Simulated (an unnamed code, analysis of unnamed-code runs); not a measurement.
# TaAlO4 (C2/m), nudged elastic band: V_O hop (2.5 Å) (q = +1), part 2 of 4

Aim: the barrier of one jump in TaAlO4 (C2/m) at charge +1: V_O hop (2.5 Å). The model is a cell of 48 host atoms with 1 O taken out; O is the atom that moves.

unnamed code; plane-wave PAW DFT, LDA; nudged elastic band between two relaxed defect structures at fixed charge in a uniform background.

So far: The structure; Relaxation of the start point, charge +1.

### 3. Relaxation of the end point, charge +1

Level of this step: plane-wave PAW DFT, LDA; relaxation of all atoms of a defect supercell at fixed charge in a uniform background (unnamed code).

The end point is relaxed in the same cell and settings, so that the two energies compare.

Input file qp1_M1.end/input.yaml:

```yaml
crystal:
  lattice:
    - [-1.95138911, 3.74990733, 6.0985647]
    - [10.10038375, 0.0, 6.1005977]
    - [12.05177286, 3.74990733, 0.00203299]
  atoms:
    - { symbol: Ta, position: [0.06302152, 0.16895866, 0.43697848] }
    - { symbol: Ta, position: [0.06302152, 0.16895866, 0.93697848] }
    - { symbol: Ta, position: [0.56302152, 0.66895866, 0.43697848] }
[... 6 atom lines left out ...]
    - { symbol: Al, position: [0.31007227, 0.51089678, 0.68992773] }
[... 2 atom lines left out ...]
    - { symbol: Al, position: [0.18992773, 0.98910322, 0.31007227] }
[... 2 atom lines left out ...]
    - { symbol: Al, position: [0.68992773, 0.48910322, 0.81007227] }
    - { symbol: O, position: [0.27995597, 0.92200693, 0.22004403] }
[... 2 atom lines left out ...]
    - { symbol: O, position: [0.439673, 0.702236, 0.560327] }
[... 5 atom lines left out ...]
    - { symbol: O, position: [0.40410017, 0.46192015, 0.59589983] }
[... 9 atom lines left out ...]
    - { symbol: O, position: [0.80752488, 0.66616639, 0.69247512] }
[... 2 atom lines left out ...]
    - { symbol: O, position: [0.69247512, 0.83383361, 0.30752488] }
[... 4 atom lines left out ...]
    - { symbol: O, position: [0.56023121, 0.29760417, 0.93976879] }
[... 1 atom line left out ...]
    - { symbol: O, position: [0.93976879, 0.20239583, 0.06023121] }
    - { symbol: O, position: [0.93976879, 0.20239583, 0.56023121] }
total_charge: 1
basis:
  ecutwfc: 420
  xc_grid: 2
hamiltonian:
  xc: lda
kpoints:
  mp_grid: { grid: [1, 1, 1] }
magnetization:
  spin_polarized: true
  initial_magnetization: 1
  spin_locking: { lock_magnetization: hard }
scf:
  occupations: { method: fixed }
  max_iter: 80
output:
  forces: true
relax:
  f_tol: 0.02
  max_steps: 70
  random_displacement: { amplitude: 0.03, seed: 5821 }
```

Started as:

```
$ dft run input.yaml --threads 4 --pin off --max-ram 7536MiB --backend cpu --events-out ev --progress --plain --runs-dir out
```

Numbers of over 12 decimals in the logs are rounded to 6 here.

What it wrote:

```text
[...]
Crystal: 47 atoms, lattice volume = 551.255 Å³
Basis set: ecut = 420 eV, 10815 PW (Γ), exchange–correlation on 100×160×180 points (8 copies of the dense FFT grid, shifted against one another)
Bands: 204, of which v1, the nominal top of the filled ones, is band 157 counted from 1 (156 counted from 0)
Symmetry: 1 space group operations
k-points: 1
[...]
Starting moments: Σ|m| = 1 μB on 47 of 47 sites
[...]
SCF iter   1: F=—  HF=-98859.510850 eV  |F-HF|=—  |Δ(HF+E_count)|=         —  Δρ=4.05e-2 (↑3.90e-2 ↓4.05e-2)  dr2=3.73e1  dr2_m=1.05e-1  M=1.000 μB ∫|m|=1.055 μB  β_m=0.30  ethr=3.10e-3  ⟨swp⟩=5.0  Hψ=1221  notcnv=0  defer=86
[...]
F+E_penalty+E_count = -98847.46867018 eV   max|allowed force component| = 1.664e-2 eV/Å
  atoms:
    - { symbol: Ta, position: [0.063218, 0.169109, 0.436641] }
    - { symbol: Ta, position: [0.060286, 0.169080, 0.936343] }
    - { symbol: Ta, position: [0.563529, 0.665827, 0.439580] }
    [... 6 atoms left out ...]
    - { symbol: Al, position: [0.310030, 0.507692, 0.691805] }
    [... 5 atoms left out ...]
    - { symbol: Al, position: [0.685786, 0.495021, 0.814027] }
    - { symbol: O, position: [0.289905, 0.923948, 0.209956] }
    [... 2 atoms left out ...]
    - { symbol: O, position: [0.455858, 0.692133, 0.565617] }
    [... 5 atoms left out ...]
    - { symbol: O, position: [0.418712, 0.453301, 0.606614] }
    [... 9 atoms left out ...]
    - { symbol: O, position: [0.810619, 0.662472, 0.689213] }
    [... 2 atoms left out ...]
    - { symbol: O, position: [0.712239, 0.810396, 0.331910] }
    [... 4 atoms left out ...]
    - { symbol: O, position: [0.559649, 0.295940, 0.940167] }
    [... 1 atom left out ...]
    - { symbol: O, position: [0.934223, 0.213770, 0.043976] }
    [... 1 atom left out ...]
[key lines of the parts left out:]
SCF converged after 7 iterations
Magnetization: 1.0000 μB (157.0000 up, 156.0000 down)
Free energy (F): -98847.468670 eV
Fermi energy:    8.460899 (↑ 8.460899, ↓ 6.480232) eV
```

Elapsed: 25 s, on 4 threads of Arm Neoverse V2, shared host; peak memory 0.92 GiB.

Relaxation path:

| step | energy less that of the first step (eV) | largest force component (eV/Å) |
| --- | --- | --- |
| 1 | 0.0000 | 2.4914 |
| 2 | -0.8897 | 1.3389 |
| 3 | -1.0992 | 0.2445 |
| 4 | -1.1242 | 0.1018 |
| 5 | -1.1263 | 0.0439 |
| 6 | -1.1272 | 0.0166 |

The atoms that moved most (Å, from the sites as typed, ahead of the random displacement, the mean shift of all atoms taken out):

| atom | dx | dy | dz | length |
| --- | --- | --- | --- | --- |
| O38 | 0.017 | -0.166 | -0.024 | 0.169 |
| O39 | 0.017 | 0.166 | -0.024 | 0.169 |
| O17 | -0.123 | 0.000 | 0.070 | 0.142 |
| Al16 | 0.114 | 0.000 | 0.009 | 0.114 |
| O20 | -0.071 | 0.081 | 0.035 | 0.114 |
| O46 | -0.072 | -0.081 | 0.033 | 0.113 |
| O27 | 0.012 | -0.096 | 0.035 | 0.103 |
| O26 | 0.012 | 0.096 | 0.034 | 0.102 |

Neighbours of O20 at the end:

| atom | distance (Å) |
| --- | --- |
| Al16 | 1.888 |
| Al10 | 2.016 |
| Al13 | 2.017 |
| Ta3 | 2.057 |
| O26 | 2.498 |
| O44 | 2.548 |
| O17 | 2.572 |
| O41 | 2.594 |

Read from the output:

* free energy: -98847.4687 eV
* total moment: 1 μB
* integral of the absolute spin density: 1.053 μB
* spin contamination: 0.001518
* largest move from the ideal geometry of this structure, a common shift of the far atoms taken out: 0.1745 Å

The relaxation gained 1.127 eV and ended with a largest force component of 0.017 eV/Å. The end lies 0.390 eV above the start.

(Part 2 of 4 ends here.)

[Logs are printed without paths, hosts, clocks, repeated set-up lines and the standing remarks that a program may print on its own settings, such as how far it seeks lower states.]

[Hosts, paths, dates, database ids (printed as entryN), source tags and the programs' standing remarks are cut or masked in the printed files.]
